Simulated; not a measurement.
## BN (P6_3/mmc): the gap up the ladder of methods

Aim: the gap of BN (P6_3/mmc) at several levels of theory on one structure, with the time that each takes.

Method: density functionals, hybrids and G0W0, plane waves, PAW.

This is a report of a sequence of runs, with most program output left out.

The database entry behind the starting cell differs from later determinations by our own check (about 0.3 % short, minor phase), so it need not match the best structure at ambient conditions.

In doubt: masses and optical values from hybrid runs of this build are listed as unsure (step 9), which bears on the screening that GW takes from such a start.

## Step 1: Set-up

It takes space group P6_3/mmc (No. 194, hexagonal). The conventional cell has a = 2.498 Å, b = 2.498 Å, c = 6.636 Å, α = 90.00°, β = 90.00°, γ = 120.00°. Nearest to B lie 3 N at 1.44 Å. N has 3 B at 1.44 Å nearest. Farther neighbours and most contacts between anions are not listed.

The cell and positions come from the Crystallography Open Database and are kept as given unless a step says otherwise. The default PAW set here is soft_2. Its files were made with PBE.

## Step 2: LDA on the 12×12×4 mesh

This step: DFT, LDA, plane waves, PAW.

Input file input.yaml:

```yaml
crystal:
  lattice:
    - [2.49824, 0.0, 0.0]
    - [-1.24912, 2.1635393048, 0.0]
    - [0.0, 0.0, 6.6357]
  atoms:
    - { symbol: B, position: [0.3333333333, 0.6666666667, 0.25] }
    - { symbol: B, position: [0.6666666667, 0.3333333333, 0.75] }
    - { symbol: "N", position: [0.3333333333, 0.6666666667, 0.75] }
    - { symbol: "N", position: [0.6666666667, 0.3333333333, 0.25] }
kpoints:
  mp_grid: { grid: [12, 12, 4] }
  band_path:
    path:
      - [0.0, 0.0, 0.0]
      - [0.5, 0.0, 0.0]
      - [0.33333333, 0.33333333, 0.0]
      - [0.0, 0.0, 0.5]
      - [0.5, 0.0, 0.5]
      - [0.33333333, 0.33333333, 0.5]
      - [0.299999997, 0.299999997, 0.0]
    npoints: 1
hamiltonian:
  xc: lda
scf:
  occupations: { method: fixed }
  n_extra_bands: 5
output:
  eigenvalues: true
```

Launch:

```console
> dft run input.yaml --threads 2 --pin off --max-ram 92160MiB --backend cuda --events-out ev --progress --plain --runs-dir out --devices 1 --max-vram 13GiB  # rebuilt from the run's record
```

It took 3 s on 1 × NVIDIA H100 80GB HBM3 (shared by 6 runs) with 2 threads of AMD EPYC 7R13 (Zen 3), shared host; peak memory 0.85 GiB; 3.9 s of CPU time.

Numbers from this step:

* gap: 4.055 eV
* valence top at: k = (0.300, 0.300, 0.000)
* conduction bottom at: M
* least direct gap: 4.523 eV

Over mesh and listed points the gap is 4.055 eV, from k = (0.300, 0.300, 0.000) to k = (0.500, 0.000, 0.000). The least direct gap found is 4.523 eV, at k = (0.333, 0.333, 0.500). On the 12×12×4 mesh alone the same run gives 4.102 eV, so that mesh misses an edge of LDA: 4.102 − 4.055 = +0.047 eV.

## Step 3: PBEsol on the 12×12×4 mesh

This step: DFT, PBEsol, plane waves, PAW.

Changes to input.yaml since step 2:

```diff
@@ -23,3 +23,3 @@
 hamiltonian:
-  xc: lda
+  xc: pbesol
 scf:
```

It took 3 s on 1 × NVIDIA H100 80GB HBM3 (shared by 6 runs) with 2 threads; peak memory 0.89 GiB.

This step gave:

```yaml
gap: 4.145 eV
valence_top_at: k = (0.300, 0.300, 0.000)
conduction_bottom_at: M
least_direct_gap: 4.603 eV
```

Over mesh and listed points the gap is 4.145 eV, from k = (0.300, 0.300, 0.000) to k = (0.500, 0.000, 0.000). The least direct gap found is 4.603 eV, at k = (0.333, 0.333, 0.500). On the 12×12×4 mesh alone the same run gives 4.190 eV, so that mesh misses an edge of PBEsol: 4.190 − 4.145 = +0.045 eV. PBEsol against LDA: 4.145 − 4.055 = +0.090 eV, with the same mesh, files and cutoff, and both edges at the same k points.

## Step 4: PBE on the 12×12×4 mesh

Levels along a band path and on the mesh show where this functional puts the band edges.

This step: DFT, PBE, plane waves, PAW.

Input file input.yaml:

```yaml
crystal:
  lattice:
    - [2.49824, 0.0, 0.0]
    - [-1.24912, 2.1635393048, 0.0]
    - [0.0, 0.0, 6.6357]
  atoms:
    - { symbol: B, position: [0.3333333333, 0.6666666667, 0.25] }
    - { symbol: B, position: [0.6666666667, 0.3333333333, 0.75] }
    - { symbol: "N", position: [0.3333333333, 0.6666666667, 0.75] }
    - { symbol: "N", position: [0.6666666667, 0.3333333333, 0.25] }
kpoints:
  mp_grid: { grid: [12, 12, 4] }
  band_path:
    path:
      - [[0.0, 0.0, 0.0], [0.5, 0.0, 0.0], [0.33333333, 0.33333333, 0.0], [0.0, 0.0, 0.0], [0.0, 0.0, 0.5], [0.5, 0.0, 0.5], [0.33333333, 0.33333333, 0.5], [0.0, 0.0, 0.5]]
      - [[0.5, 0.0, 0.5], [0.5, 0.0, 0.0]]
      - [[0.33333333, 0.33333333, 0.5], [0.33333333, 0.33333333, 0.0]]
    npoints: 10
hamiltonian:
  xc: pbe
scf:
  occupations: { method: fermi_dirac, width: 0.02 }
  n_extra_bands: 5
output:
  eigenvalues: true
  write_density: true
  write_potential: true
  elf: true
  volumetric_format: npy
```

It took 7.5 s on 1 × NVIDIA H100 80GB HBM3 (shared by 6 runs) with 2 threads; peak memory 0.88 GiB; 2.6 s of CPU time.

Numbers from this step:

```
gap                  : 4.252 eV
valence top at       : k = (0.300, 0.300, 0.000)
conduction bottom at : M
least direct gap     : 4.664 eV
```

Over mesh and path the gap is 4.252 eV, from k = (0.300, 0.300, 0.000) to k = (0.500, 0.000, 0.000). The least direct gap found is 4.664 eV, at k = (0.333, 0.333, 0.500). On the 12×12×4 mesh alone the same run gives 4.295 eV, so that mesh misses an edge of PBE: 4.295 − 4.252 = +0.043 eV. PBE against PBEsol: 4.252 − 4.145 = +0.107 eV, with the same mesh, files and cutoff, and both edges at the same k points.

## Step 5: HSE06 on the 6×6×2 mesh

HSE06 mixes in a quarter of exact exchange at short range.

This step: DFT, HSE06, plane waves, PAW.

Input file input.yaml:

```yaml
crystal:
  lattice:
    - [2.49824, 0.0, 0.0]
    - [-1.24912, 2.1635393048, 0.0]
    - [0.0, 0.0, 6.6357]
  atoms:
    - { symbol: B, position: [0.3333333333, 0.6666666667, 0.25] }
    - { symbol: B, position: [0.6666666667, 0.3333333333, 0.75] }
    - { symbol: "N", position: [0.3333333333, 0.6666666667, 0.75] }
    - { symbol: "N", position: [0.6666666667, 0.3333333333, 0.25] }
kpoints:
  mp_grid: { grid: [6, 6, 2] }
  band_path:
    path:
      - [0.0, 0.0, 0.0]
      - [0.5, 0.0, 0.0]
      - [0.33333333, 0.33333333, 0.0]
      - [0.0, 0.0, 0.5]
      - [0.5, 0.0, 0.5]
      - [0.33333333, 0.33333333, 0.5]
      - [0.299999997, 0.299999997, 0.0]
    npoints: 1
hamiltonian:
  xc: hse06
scf:
  occupations: { method: fixed }
  n_extra_bands: 5
output:
  eigenvalues: true
```

The job ended after 11 s (1 × NVIDIA H100 80GB HBM3 (shared by 6 runs) with 2 threads; peak memory 1.1 GiB; 11 s of CPU time).

This step gave:

```
gap                     : 5.558 eV
valence top at          : k = (0.300, 0.300, 0.000)
conduction bottom at    : M
least direct gap        : 6.073 eV
exact-exchange fraction : 0.25
```

Over mesh and listed points the gap is 5.558 eV, from k = (0.300, 0.300, 0.000) to k = (0.500, 0.000, 0.000). The least direct gap found is 6.073 eV, at k = (0.333, 0.333, 0.500). On the 6×6×2 mesh alone the same run gives 5.604 eV, so that mesh misses an edge of HSE06: 5.604 − 5.558 = +0.046 eV. HSE06 against PBE: 5.558 − 4.252 = +1.306 eV. The runs also differ in mesh (12×12×4 and 6×6×2), so how much of this comes from the functional alone is not known.

## Step 6: PBE0 on the 6×6×2 mesh

PBE0 mixes in a quarter of exact exchange at all distances.

This step: DFT, PBE0, plane waves, PAW.

Changes to input.yaml since step 5:

```diff
@@ -23,3 +23,3 @@
 hamiltonian:
-  xc: hse06
+  xc: pbe0
 scf:
```

Run time: 9.2 s. Hardware: 1 × NVIDIA H100 80GB HBM3 (shared by 6 runs) with 2 threads; peak memory 1.1 GiB.

Numbers from this step:

* gap: 6.303 eV
* valence top at: k = (0.300, 0.300, 0.000)
* conduction bottom at: M
* least direct gap: 6.826 eV
* exact-exchange fraction: 0.25

Over mesh and listed points the gap is 6.303 eV, from k = (0.300, 0.300, 0.000) to k = (0.500, 0.000, 0.000). The least direct gap found is 6.826 eV, at k = (0.333, 0.333, 0.500). On the 6×6×2 mesh alone the same run gives 6.351 eV, so that mesh misses an edge of PBE0: 6.351 − 6.303 = +0.048 eV. PBE0 against HSE06: 6.303 − 5.558 = +0.745 eV, with the same mesh, files and cutoff, and both edges at the same k points.

## Step 7: DDH-PBE0 on the 6×6×2 mesh

The input asks for a share of exact exchange of one over the crystal's ε∞, which the program works out first.

This step: DFT, dielectric-dependent PBE0 (fraction 1/eps_inf of PBE), plane waves, PAW.

Changes to input.yaml since step 6:

```diff
@@ -10,2 +10,3 @@
     - { symbol: "N", position: [0.6666666667, 0.3333333333, 0.25] }
+  host: atoms
 kpoints:
@@ -23,3 +24,6 @@
 hamiltonian:
-  xc: pbe0
+  xc:
+    exchange: pbe
+    correlation: pbe
+    exx: { coeff: inverse_dielectric }
 scf:
```

The job ended after 11 s (1 × NVIDIA H100 80GB HBM3 (shared by 6 runs) with 2 threads; peak memory 1.2 GiB).

This step gave:

| Item | Value |
| --- | --- |
| gap | 6.273 eV |
| valence top at | k = (0.300, 0.300, 0.000) |
| conduction bottom at | M |
| least direct gap | 6.795 eV |
| exact-exchange fraction | 0.2465 |

Over mesh and listed points the gap is 6.273 eV, from k = (0.300, 0.300, 0.000) to k = (0.500, 0.000, 0.000). The least direct gap found is 6.795 eV, at k = (0.333, 0.333, 0.500). On the 6×6×2 mesh alone the same run gives 6.321 eV, so that mesh misses an edge of DDH-PBE0: 6.321 − 6.273 = +0.048 eV. DDH-PBE0 against PBE0: 6.273 − 6.303 = −0.030 eV, with the same mesh, files and cutoff, and both edges at the same k points.

## Step 8: G0W0@PBE, 9×9×2 mesh, 230 empty bands, screening to 200 eV

G0W0 replaces the xc potential by a self-energy built once from the orbitals of the start. Levels are corrected in the window of bands that the input names, at points of the mesh.

This step: G0W0 on PBE, plane waves, PAW.

Input file input.yaml:

```yaml
crystal:
  lattice:
    - [2.49824, 0.0, 0.0]
    - [-1.24912, 2.1635393048, 0.0]
    - [0.0, 0.0, 6.6357]
  atoms:
    - { symbol: B, position: [0.3333333333, 0.6666666667, 0.25] }
    - { symbol: B, position: [0.6666666667, 0.3333333333, 0.75] }
    - { symbol: "N", position: [0.3333333333, 0.6666666667, 0.75] }
    - { symbol: "N", position: [0.6666666667, 0.3333333333, 0.25] }
kpoints:
  mp_grid: { grid: [9, 9, 2] }
hamiltonian:
  xc: pbe
scf:
  occupations: { method: fixed }
gw:
  n_empty_bands: 230
  ecut_chi: 200.0
  qp_bands: [v2, c2]
  qp_kpoints: band_edges
  screening: { model: contour_deformation }
```

Run time: 17 s. Hardware: 1 × NVIDIA H100 80GB HBM3 (shared by 6 runs) with 2 threads; peak memory 1.3 GiB.

This step gave:

| Quantity | Value |
| --- | --- |
| bands summed | 238 |
| RPA ε∞ on this mesh (eigenvalues) | 2.531, 4.531, 4.531 |
| plane waves in the screening matrix | 225 |
| G0W0 gap over the corrected points | 6.066 eV |
| k of the valence top | 0.3333, 0.3333, -0.5 |
| k of the conduction bottom | 0.1111, 0.4444, 0 |
| starting gap on the mesh | 4.413 eV |
| Z at the valence top | 0.7810 |
| Z at the conduction bottom | 0.8177 |
| least direct G0W0 gap over the corrected points | 6.398 eV |

Over 12 of 24 irreducible mesh points the G0W0 gap is 6.066 eV, from k = (0.333, 0.333, -0.500) to k = (0.111, 0.444, 0.000). The PBE gap of this run on the mesh is 4.413 eV. The two states that bound the G0W0 gap lie that far apart at the start, so the correction of the gap is 6.066 − 4.413 = +1.653 eV.

## Step 9: G0W0@HSE06, 9×9×2 mesh, 107 empty bands, screening to 120 eV

This step: G0W0 on HSE06, plane waves, PAW.

Changes to input.yaml since step 8:

```diff
@@ -13,3 +13,3 @@
 hamiltonian:
-  xc: pbe
+  xc: hse06
 scf:
@@ -17,4 +17,4 @@
 gw:
-  n_empty_bands: 230
-  ecut_chi: 200.0
+  n_empty_bands: 107
+  ecut_chi: 120
   qp_bands: [v2, c2]
```

Wall time 27 s (1 × NVIDIA H100 80GB HBM3 (shared by 6 runs) with 2 threads); peak memory 1.4 GiB.

This step gave:

* bands summed: 115
* RPA ε∞ on this mesh (eigenvalues): 2.319, 3.771, 3.771
* plane waves in the screening matrix: 107
* G0W0 gap over the corrected points: 6.546 eV
* k of the valence top: 0.3333, 0.3333, -0.5
* k of the conduction bottom: 0.1111, 0.4444, 0
* starting gap on the mesh: 5.746 eV
* Z at the valence top: 0.8151
* Z at the conduction bottom: 0.8455
* least direct G0W0 gap over the corrected points: 6.893 eV

Over 12 of 24 irreducible mesh points the G0W0 gap is 6.546 eV, from k = (0.333, 0.333, -0.500) to k = (0.111, 0.444, 0.000). The HSE06 gap of this run on the mesh is 5.746 eV. The two states that bound the G0W0 gap lie that far apart at the start, so the correction of the gap is 6.546 − 5.746 = +0.800 eV. G0W0@HSE06 against G0W0@PBE with 115 bands (a further run, in the table below): 6.546 − 5.919 = +0.627 eV, with the same mesh, files and cutoffs, and both edges at the same k points.

## Step 10: G0W0@LDA, 9×9×2 mesh, 107 empty bands, screening to 120 eV

This step: G0W0 on LDA, plane waves, PAW.

Changes to input.yaml since step 9:

```diff
@@ -13,3 +13,3 @@
 hamiltonian:
-  xc: hse06
+  xc: lda
 scf:
```

It took 8.9 s on 1 × NVIDIA H100 80GB HBM3 (shared by 6 runs) with 2 threads; peak memory 1.1 GiB; 10 s of CPU time.

Numbers from this step:

```yaml
bands_summed: 115
rpa_eps_infinity_on_this_mesh_eigenvalues: 2.638, 4.702, 4.702
plane_waves_in_the_screening_matrix: 107
g0w0_gap_over_the_corrected_points: 5.870 eV
k_of_the_valence_top: 0.3333, 0.3333, -0.5
k_of_the_conduction_bottom: 0.1111, 0.4444, 0
starting_gap_on_the_mesh: 4.230 eV
z_at_the_valence_top: 0.7823
z_at_the_conduction_bottom: 0.8166
least_direct_g0w0_gap_over_the_corrected_points: 6.207 eV
```

Over 12 of 24 irreducible mesh points the G0W0 gap is 5.870 eV, from k = (0.333, 0.333, -0.500) to k = (0.111, 0.444, 0.000). The LDA gap of this run on the mesh is 4.230 eV. The two states that bound the G0W0 gap lie that far apart at the start, so the correction of the gap is 5.870 − 4.230 = +1.640 eV. G0W0@LDA against G0W0@HSE06 with 115 bands: 5.870 − 6.546 = −0.676 eV, with the same mesh, files and cutoffs, and both edges at the same k points.

(Part 1 of 2 ends here.)

[Paths, hosts, dates, memory and timing lines, banners, echoed tables and standing remarks are left out of the program output.]

[Logs are printed without paths, hosts, clocks, repeated set-up lines and the standing remarks that a program may print on its own settings, such as how far it seeks lower states.]

[Runs of the session that timed out or met a known fault of the program may be left out.]

[Cells called generated may have been cut or substituted from an entry of the Crystallography Open Database or the Materials Project.]

[Hosts, paths, dates, database ids (printed as entryN), source tags and the programs' standing remarks are cut or masked in the printed files.]

[Where an RPA ε∞ is given, it is that of the G0W0 mesh and is not shown converged in it. Names of k-points follow the symmetry that the program found, which can be lower than the space group named. Band edges on a path are those of the sampled points; other points can move an edge, and change direct to indirect where valleys lie close.]

[Hybrid gaps are those of their k-mesh and are not shown converged in it.]
